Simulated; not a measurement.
Consider LiTiTe2 (P-3m1).

The structure is trigonal, space group P-3m1 (No. 164). The conventional cell has a = 4.002 Å, b = 4.002 Å, c = 6.879 Å, α = 90.00°, β = 90.00°, γ = 120.00°. Nearest to Li lie 6 Te at 2.93 Å. Nearest to Ti lie 6 Te at 2.83 Å. Te has 3 Ti at 2.83 Å and 3 Li at 2.93 Å nearest. Farther neighbours and most contacts between anions are not listed.

```xyz
4
Lattice="2.8299 -2.8299 0.0000 -2.8299 0.0000 -2.8299 3.9713 3.9713 -3.9713" Properties=species:S:1:pos:R:3 pbc="T T T"
Li    1.9857    1.9857   -1.9857
Ti    0.0000    0.0000    0.0000
Te    0.0044    0.0044   -2.8343
Te    3.9669    1.1370   -3.9669
```

The cell and positions are those that the Materials Project relaxed with its own functionals (PBE, PBE+U or r2SCAN), kept fixed. Spin-orbit coupling is left out unless a run names it. PAW set soft_2, made with PBE.

A constrained-RPA run (non-magnetic LDA; Ti t2g, bands v1 to c2, 6×6×4 mesh, medium accuracy) builds 3 functions on bands 1.6 eV wide, with 1.0 electrons in the window. The bare on-site interaction is 12.2 eV and the bare J 0.41 eV.

Question: What U and J survive the screening?

On the Ti t2g shell, U = 1.51 eV (12 % of the bare value), U′ = 0.91 eV, J = 0.29 eV.

The parent state is non-magnetic and the interaction static (zero frequency); U depends on the window and the orbitals, so it belongs to this model alone.

Run time: 4.2 min on 4 threads of Arm Neoverse V1, shared host (SCF and constrained RPA, LDA, LiTiTe2, 4 atoms, k-mesh 6×6×4, cutoff 420 eV, screening k-mesh 6×6×4).

[Paths, hosts, dates, memory and timing lines, banners, echoed tables and standing remarks are left out of the program output.]

[Logs are printed without paths, hosts, clocks, repeated set-up lines and the standing remarks that a program may print on its own settings, such as how far it seeks lower states.]

[Runs of the session that timed out or met a known fault of the program may be left out.]

[Hosts, paths, dates, database ids (printed as entryN), source tags and the programs' standing remarks are cut or masked in the printed files.]
